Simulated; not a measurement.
## N_Si in Si (Fd-3m): charge-transition levels and formation energies

Charge states of N_Si in Si (Fd-3m), set against the band edges. Model: a cell of 72 host atoms with 1 Si taken out and 1 N put in.

Program: an electronic-structure code. Level of theory: place-levels on PBEsol runs: charge-transition levels and formation energies with image-charge correction and potential alignment at the atomic sites. Results are calculated unless marked as measured.

**What experiment says.**

For Si, diamond cubic (unstructured n-type silicon wafer, reference for black silicon, 300 K), “Enhanced near-infrared absorber: two-step fabricated structured black silicon and its device application” (2018, pmc:6179974) gives, by absorptance spectroscopy with Tauc analysis: band gap (indirect optical gap from Tauc plot of Kubelka-Munk function) 1.12 eV [Extrapolated Tauc tangent of Kubelka-Munk function at room temperature; phonon-assisted …].

### Step 1. The structure

The cell holds 72 atoms: 71 Si and 1 N. Cell: a = 11.527 Å, b = 11.527 Å, c = 15.369 Å, α = 60.0°, β = 60.0°, γ = 60.0°. It derives from Si (space group Fd-3m). Nearest the centre at fractional (0.583, 0.583, 0.438): N35 at 0.00 Å, Si38 at 2.35 Å, Si60 at 2.35 Å, Si44 at 2.35 Å, Si36 at 2.35 Å, Si59 at 3.84 Å, Si57 at 3.84 Å, Si43 at 3.84 Å.

Structure file:

```xyz
72
Lattice="0.0000 8.1506 8.1506 8.1506 0.0000 8.1506 10.8674 10.8674 0.0000" Properties=species:S:1:pos:R:3 pbc="T T T"
Si    4.0753    4.0753    4.0753
Si    2.7169    2.7169    2.7169
Si    6.7922    6.7922    4.0753
Si    5.4337    5.4337    2.7169
Si    9.5090    9.5090    4.0753
Si    8.1506    8.1506    2.7169
Si   12.2259   12.2259    4.0753
Si   10.8674   10.8674    2.7169
Si    6.7922    4.0753    6.7922
Si    5.4337    2.7169    5.4337
Si    9.5090    6.7922    6.7922
Si    8.1506    5.4337    5.4337
Si   12.2259    9.5090    6.7922
Si   10.8674    8.1506    5.4337
Si   14.9427   12.2259    6.7922
Si   13.5843   10.8674    5.4337
Si    9.5090    4.0753    9.5090
Si    8.1506    2.7169    8.1506
Si   12.2259    6.7922    9.5090
Si   10.8674    5.4337    8.1506
Si   14.9427    9.5090    9.5090
Si   13.5843    8.1506    8.1506
Si   17.6596   12.2259    9.5090
Si   16.3012   10.8674    8.1506
Si    4.0753    6.7922    6.7922
Si    2.7169    5.4337    5.4337
Si    6.7922    9.5090    6.7922
Si    5.4337    8.1506    5.4337
Si    9.5090   12.2259    6.7922
Si    8.1506   10.8674    5.4337
Si   12.2259   14.9427    6.7922
Si   10.8674   13.5843    5.4337
Si    6.7922    6.7922    9.5090
Si    5.4337    5.4337    8.1506
N     9.5090    9.5090    9.5090
Si    8.1506    8.1506    8.1506
Si   12.2259   12.2259    9.5090
Si   10.8674   10.8674    8.1506
Si   14.9427   14.9427    9.5090
Si   13.5843   13.5843    8.1506
Si    9.5090    6.7922   12.2259
Si    8.1506    5.4337   10.8674
Si   12.2259    9.5090   12.2259
Si   10.8674    8.1506   10.8674
Si   14.9427   12.2259   12.2259
Si   13.5843   10.8674   10.8674
Si   17.6596   14.9427   12.2259
Si   16.3012   13.5843   10.8674
Si    4.0753    9.5090    9.5090
Si    2.7169    8.1506    8.1506
Si    6.7922   12.2259    9.5090
Si    5.4337   10.8674    8.1506
Si    9.5090   14.9427    9.5090
Si    8.1506   13.5843    8.1506
Si   12.2259   17.6596    9.5090
Si   10.8674   16.3012    8.1506
Si    6.7922    9.5090   12.2259
Si    5.4337    8.1506   10.8674
Si    9.5090   12.2259   12.2259
Si    8.1506   10.8674   10.8674
Si   12.2259   14.9427   12.2259
Si   10.8674   13.5843   10.8674
Si   14.9427   17.6596   12.2259
Si   13.5843   16.3012   10.8674
Si    9.5090    9.5090   14.9427
Si    8.1506    8.1506   13.5843
Si   12.2259   12.2259   14.9427
Si   10.8674   10.8674   13.5843
Si   14.9427   14.9427   14.9427
Si   13.5843   13.5843   13.5843
Si   17.6596   17.6596   14.9427
Si   16.3012   16.3012   13.5843
```

The host's dielectric constants go in as inputs: 13.29 for the electrons alone, 13.29 with the ions, computed on the host (DFPT, PBEsol).

The cell's shortest repeat is 11.5 Å.

### Step 2. What was run first

A transition level is the Fermi level at which two charge states cost the same, so each charge needs its own total energy, at its own relaxed structure.

Each atom starts 0.05 Å or so off its site in a random direction: a symmetric start keeps its symmetry, and would miss off-centre moves and Jahn–Teller distortions. Forces are taken at one point at (¼, ¼, ¼). The cell holds 1 electron more than the neutral one, with a uniform background that keeps it neutral on the whole.

One state's input; the others differ in charge, spin, start and seed, and in occupations where the table says so.

The input, qm1.relax/input.yaml:

```yaml
crystal:
  lattice:
    - [0.0, 2.71686156, 2.71686156]
    - [2.71686156, 0.0, 2.71686156]
    - [2.71686156, 2.71686156, 0.0]
  atoms:
    - { symbol: Si, position: [0.75, 0.75, 0.75] }
    - { symbol: Si, position: [0.5, 0.5, 0.5] }
  supercell: [3, 3, 4]
  defects: [{ substitution: { at: 34, symbol: "N" } }]
total_charge: -1
basis:
  ecutwfc: 420
  xc_grid: 2
hamiltonian:
  xc: pbesol
kpoints:
  mp_grid: { grid: [1, 1, 1], shift: [0.25, 0.25, 0.25] }
scf:
  occupations: { method: fixed }
  max_iter: 60
output:
  forces: true
  charged_corrections: { epsilon: 13.29, static_epsilon: 13.29 }
relax:
  f_tol: 0.02
  max_steps: 80
  random_displacement: { amplitude: 0.05, seed: 9383 }
checkpoint:
  write: "../qm1.relax.run"
  compress: false
  write_wavefunctions: true
  write_every: 100000
```

Command:

```sh
dft run input.yaml --threads 4 --pin off --max-ram 6594MiB --backend cpu --events-out ev --progress --plain --runs-dir out
```

The run of this state that the levels use, under PBEsol:

The input, qm1.point/input.yaml:

```yaml
crystal:
  checkpoint: "../qm1.relax.run"
  host: checkpoint
total_charge: -1
basis:
  ecutwfc: 420
  xc_grid: 2
hamiltonian:
  xc: pbesol
kpoints:
  mp_grid: { grid: [1, 1, 1], shift: [0.25, 0.25, 0.25] }
scf:
  occupations: { method: fixed }
  max_iter: 60
output:
  forces: true
  eigenvalues: true
  charged_corrections:
    epsilon: 13.29
    static_epsilon: 13.29
    defect_position: [0.583333, 0.583333, 0.4375]
  eigenstates: { localisation: true }
  populations: true
  band_densities: [{ bands: [v1, v1] }, { bands: [c1, c1] }]
  write_density: true
  write_potential: true
  volumetric_format: npy
checkpoint:
  read: "../qm1.relax.run"
  write: "../qm1.point.run"
  compress: false
  write_wavefunctions: false
  write_every: 100000
```

Relaxations under PBEsol at one point at (¼, ¼, ¼); times on 4 threads of Arm Neoverse V2, shared host:

| charge | moment (μB) | occupations | outcome | steps | largest displacement against the far atoms (Å) | time |
| --- | --- | --- | --- | --- | --- | --- |
| −1 | 0 | fixed | converged | 6 | 0.39 | 65 s |
| 0 | 1 | fixed | converged | 8 | 0.38 | 2.9 min |
| +1 | 0 | fixed | converged | 6 | 0.36 | 64 s |
| +2 | 1 | fixed | converged | 6 | 0.36 | 2.3 min |

Single points under PBEsol at one point at (¼, ¼, ¼); times on 4 threads of Arm Neoverse V2, shared host:

| charge | moment (μB) | occupations | outcome | time |
| --- | --- | --- | --- | --- |
| −1 | 0 | fixed | converged | 14 s |
| 0 | 1 | fixed | converged | 31 s |
| +1 | 0 | fixed | converged | 15 s |
| +2 | 1 | fixed | converged | 31 s |

Distances (Å) from N35 to the nearest atoms after relaxation with PBEsol:

| charge | moment (μB) | 1. | 2. | 3. | 4. | 5. | 6. |
| --- | --- | --- | --- | --- | --- | --- | --- |
| −1 | 0 | Si 1.96 | Si 2.02 | Si 2.03 | Si 2.03 | Si 3.69 | Si 3.69 |
| 0 | 1 | Si 1.97 | Si 2.03 | Si 2.03 | Si 2.05 | Si 3.70 | Si 3.70 |
| +1 | 0 | Si 1.98 | Si 2.03 | Si 2.04 | Si 2.06 | Si 3.72 | Si 3.72 |
| +2 | 1 | Si 1.99 | Si 2.03 | Si 2.03 | Si 2.05 | Si 3.72 | Si 3.72 |

### Step 3. Levels against the band edges, PBEsol

A charged cell interacts with its images and the background, and its potential has another zero than the host's. place-levels removes the first by a point-charge model, screened by the static dielectric constant since the ions have relaxed around the charge, and the second by comparing potentials at atoms far from the defect.

The host is a run of the defect-free crystal in the same cutoffs, grids and k-points, so that basis and sampling errors cancel in part in the differences. The host is run in a cell of 18 atoms on a matching mesh. Its band edges are searched through the zone by a band path, so the gap is smaller than, or equal to, that on the mesh. Chemical potentials are energies per atom of Si (diamond) and N (N2 molecule), run with the same functional and cutoff.

The input, levels.point.yaml:

```yaml
host:
  run: host.point.run
states: [qm1.point.run, q0_M1.point.run, qp1.point.run, qp2_M1.point.run]
geometry_from:
  qm1.point.run: qm1.relax.run
  q0_M1.point.run: q0_M1.relax.run
  qp1.point.run: qp1.relax.run
  qp2_M1.point.run: qp2_M1.relax.run
  host.point.run: host.relax.run
chemical_potentials:
  Si:
    energy: -621.491642
    dataset: "<sha256 of the dataset>"
  "N":
    energy: -378.471758
    dataset: "<sha256 of the dataset>"
```

Command:

```sh
dft place-levels levels.point.yaml -- --threads 4 --pin off --max-ram 6594MiB
```

Numbers of over 12 decimals in the logs are rounded to 6 here.

Output:

```text
[... repeated set-up lines and file paths are left out, and long positions are rounded to six places ...]
(+2/+1) 0.022 eV beneath the valence edge (-0.394 eV without the band-filling correction), in the valence band
(+1/0) 0.015 eV beneath the valence edge (-0.112 eV without the band-filling correction), in the valence band
(0/-1) 0.233 eV above the valence edge, 0.201 eV under the conduction edge
formation energy of charge +2: +1.141 eV with the Fermi level at the valence edge
formation energy of charge +1: +1.119 eV with the Fermi level at the valence edge
formation energy of charge 0: +1.103 eV with the Fermi level at the valence edge
formation energy of charge -1: +1.337 eV with the Fermi level at the valence edge
  edges by pbesol, gap 0.434 eV; the host is sampled to repeats of 11.53 Å
  the defect's cells are sampled to repeats of 11.53 Å, like sampling
  charge +2: -44511.9707 eV with its correction of +0.235 eV, at epsilon 13.29, aligned at sites: -0.1549 eV, mean over 37 atomic sites at or beyond 5.76 Å from the host's site at [0.5833, 0.5833, 0.4377] by the defect at [0.5833, 0.5833, 0.4375], with [...]
  charge +1: -44506.1687 eV with its correction of +0.081 eV, at epsilon 13.29, aligned at sites: -0.0555 eV, mean over 37 atomic sites at or beyond 5.76 Å from the host's site at [0.5833, 0.5833, 0.4377] by the defect at [0.5833, 0.5833, 0.4375], with [...]
  charge 0: +0.000 eV for its dipole among its images, +0.000 omitted
  charge -1: -44493.6559 eV with its correction of +0.157 eV, at epsilon 13.29, aligned at sites: -0.0208 eV, mean over 37 atomic sites at or beyond 5.76 Å from the host's site at [0.5833, 0.5833, 0.4377] by the defect at [0.5833, 0.5833, 0.4375], with [...]
  of states[3] (qp2_M1.point.run): how wide its charge is, is not read beside other atoms or cores, and a band state would take no correction. [...]
  of states[2] (qp1.point.run): how wide its charge is, is not read beside other atoms or cores, and a band state would take no correction. [...]
  of states[1] (q0_M1.point.run): stability_check_not_made
  of states[0] (qm1.point.run): how wide its charge is, is not read beside other atoms or cores, and a band state would take no correction. [...]
```

Elapsed: 0.21 s, on 4 threads of Arm Neoverse V2, shared host.

Under PBEsol the gap is 0.43 eV, (+2/+1) -0.02 (outside the gap) (with band filling), (+1/0) -0.02 (outside the gap) (with band filling), (0/−1) 0.23 eV.

Levels between the charges placed, in eV above the valence top:

|  | gap (eV) | (+2/+1) | (+1/0) | (0/−1) |
| --- | --- | --- | --- | --- |
| PBEsol | 0.43 | -0.02 | -0.02 | 0.23 |

Corrections by state:

| charge | moment (μB) | image terms and alignment (eV) | band filling (eV) | ε used | over the lowest of its charge, as the program ranks them, band filling apart (eV) |
| --- | --- | --- | --- | --- | --- |
| +2 | 1.0 | 0.235 | -0.468 | 13.29 | 0.000 |
| +1 | 0.0 | 0.081 | -0.097 | 13.29 | 0.000 |
| 0 | 1.0 | 0.000 | - | - | 0.000 |
| −1 | 0.0 | 0.157 | - | 13.29 | 0.000 |

From the program's caveats on the states, each cut to its opening words:

- charge +2 (1 μB), +1, −1: how wide its charge is, is not read beside other atoms or cores, and a band state would take no correction
- charge +2 (1 μB): a band-filling correction moves a carrier to the host's band edge, which changes its energy by -0.468 eV
- charge +1: a band-filling correction moves a carrier to the host's band edge, which changes its energy by -0.097 eV
- charge +1: its alignment with the host at atomic sites is doubtful: the mean over the far sites moves by -0.0616 eV from their farther parts to their nearer, more than [...]
- charge 0 (1 μB): flagged: stability check not made

Chemical potentials of the elements' reference phases, run alike. Formation energy by charge state (elemental references; gap 0.43 eV):

| charge | at valence top (eV) | at conduction bottom (eV) | correction included (eV) |
| --- | --- | --- | --- |
| +2 | 1.14 | 2.01 | -0.23 |
| +1 | 1.12 | 1.55 | -0.02 |
| 0 | 1.10 | 1.10 | 0.00 |
| −1 | 1.34 | 0.90 | 0.16 |

Fermi level (eV), lowest formation energy (eV) and a bar from the least value:
```
     0.00       1.10 ##############################
     0.04       1.10 ##############################
     0.08       1.10 ##############################
     0.12       1.10 ##############################
     0.16       1.10 ##############################
     0.20       1.10 ##############################
     0.24       1.10 #############################
     0.28       1.06 ########################
     0.32       1.02 ##################
     0.36       0.98 ############
     0.39       0.94 ######
     0.43       0.90
```

### Step 4. Placing the levels, LDA

LDA on the same structure is run to see how far the result rests on the functional, though not on the errors that semilocal functionals share.

qm1.lda/input.yaml, as its differences from qm1.point/input.yaml of step 2:

```diff
@@ -8,3 +8,3 @@
 hamiltonian:
-  xc: pbesol
+  xc: lda
 kpoints:
@@ -12,3 +12,3 @@
 scf:
-  occupations: { method: fixed }
+  occupations: { method: fermi_dirac, width: 0.01 }
   max_iter: 60
@@ -27,5 +27,5 @@
   volumetric_format: npy
+  elf: true
 checkpoint:
-  read: "../qm1.relax.run"
-  write: "../qm1.point.run"
+  write: "../qm1.lda.run"
   compress: false
```

Wall time 22 s (4 threads); peak memory 1.9 GiB.

The input, levels.lda.yaml:

```yaml
host:
  run: host.lda.run
states: [qm1.lda.run, q0_M1.lda.run, qp1.lda.run, qp2_M1.lda.run]
geometry_from:
  qm1.lda.run: qm1.relax.run
  q0_M1.lda.run: q0_M1.relax.run
  qp1.lda.run: qp1.relax.run
  qp2_M1.lda.run: qp2_M1.relax.run
  host.lda.run: host.relax.run
chemical_potentials:
  Si:
    energy: -608.647425
    dataset: "<sha256 of the dataset>"
  "N":
    energy: -373.57575
    dataset: "<sha256 of the dataset>"
```

Command:

```sh
dft place-levels levels.lda.yaml -- --threads 4 --pin off --max-ram 6594MiB
```

Output:

```text
[...]
(+1/0) 0.000 eV above the valence edge (-0.082 eV without the band-filling correction), 0.443 eV under the conduction edge
(0/-1) 0.245 eV above the valence edge, 0.198 eV under the conduction edge
formation energy of charge +2: +1.064 eV with the Fermi level at the valence edge
formation energy of charge +1: +1.047 eV with the Fermi level at the valence edge
formation energy of charge 0: +1.047 eV with the Fermi level at the valence edge
formation energy of charge -1: +1.292 eV with the Fermi level at the valence edge
  edges by lda, gap 0.443 eV; the host is sampled to repeats of 11.53 Å
[... the lines on each state left out ...]
```

Wall time 0.22 s (4 threads).

Under LDA the gap is 0.44 eV, (+2/+1) -0.02 (outside the gap) (with band filling), (+1/0) 0.00 (with band filling), (0/−1) 0.25 eV; the stage before (PBEsol) gave a gap of 0.43 eV and levels within 0.02 eV of these.

### Step 5. Cost and result

Levels between neighbouring charges, in eV above each run's own valence top:

|  | gap (eV) | (+2/+1) | (+1/0) | (0/−1) | CPU time a state at this stage (restarts are quicker than cold starts) |
| --- | --- | --- | --- | --- | --- |
| PBEsol, (¼, ¼, ¼) | 0.43 | -0.02 | -0.02 | 0.23 | 88 s |
| LDA on PBEsol structures, (¼, ¼, ¼) | 0.44 | -0.02 | 0.00 | 0.25 | 2.3 min |

### Step 6. Results

```json
{"gap of the host": "0.43 eV (PBEsol)", "level (plus 2/plus 1)": "0.02 eV below the valence top (-0.39 eV above the valence top without the band-filling term)", "level (plus 1/0)": "0.02 eV below the valence top (-0.11 eV above the valence top without the band-filling term)", "level (0/minus 1)": "0.23 eV above the valence top", "lowest of the charges placed, just above the valence top (0.02 eV)": "0", "lowest of the charges placed, just below the conduction bottom (0.02 eV)": "−1", "lowest formation energy at mid-gap of the charges run, elemental references": "1.10 eV"}
```

In words: Of the charges placed (−1, 0, +1 and +2), the lowest changes at 0.23 eV (0/−1) above the valence top, in a gap of 0.43 eV. Charges below −1 were not placed, so these runs say nothing of levels that involve them. States placed: +2 at 1 μB; +1 at 0 μB; 0 at 1 μB; −1 at 0 μB. Other spin states or structures, where not listed, weren't placed. The program finds carriers beyond a band edge of the host and adds a band-filling term at charge +1 (-0.10 eV) and +2 (-0.47 eV); steps to such a charge show no bound level, and a defect level inside a band would be read the same way. N is taken at its element; compounds, which aren't counted here, bound the chemical potentials and would shift these formation energies. At these k-points the host's energy lies 0.044 eV an atom over its dense-mesh value, so formation energies, which change the electron count of bands, can be off by tenths of an eV. The program doubts the alignment of potentials for at least one state, a sign that the cell is small. Keep in mind: one k-point off the zone centre stands for the whole zone; PBEsol makes the gap too small and tends to spread out bound carriers; where a gas molecule sets a chemical potential or the host's formation energy, its binding is uncorrected.

Comparison with the measured values:

| quantity | measured | PBEsol | LDA |
| --- | --- | --- | --- |
| band gap (least gap of the host) (eV) | 1.12 | 0.43 (-0.69 eV) | 0.44 (-0.68 eV) |

Measured values from pmc:6179974 (2018).

Verdict: For the band gap, of the levels listed nearest comes LDA (-0.68 eV, a clear miss) and farthest PBEsol (-0.69 eV, a clear miss). Local and semilocal functionals usually give gaps below the measured ones. An optical gap can lie under the band gap by the exciton's binding. Zero-point and thermal motion shift the measured gap.

[Logs are printed without paths, hosts, clocks, repeated set-up lines and the standing remarks that a program may print on its own settings, such as how far it seeks lower states.]

[Hosts, paths, dates, database ids (printed as entryN), source tags and the programs' standing remarks are cut or masked in the printed files.]

[Where a table of states has a column of steps, it counts the stored structures, which are thinned; the runs took as many ionic steps or more.]

[A defect's name tells the site on which it was built; relaxed atoms can leave that site.]

[For some hosts the program warned that the k-mesh of the response run may be too coarse for force constants and the static dielectric constant; such warnings are not shown here.]
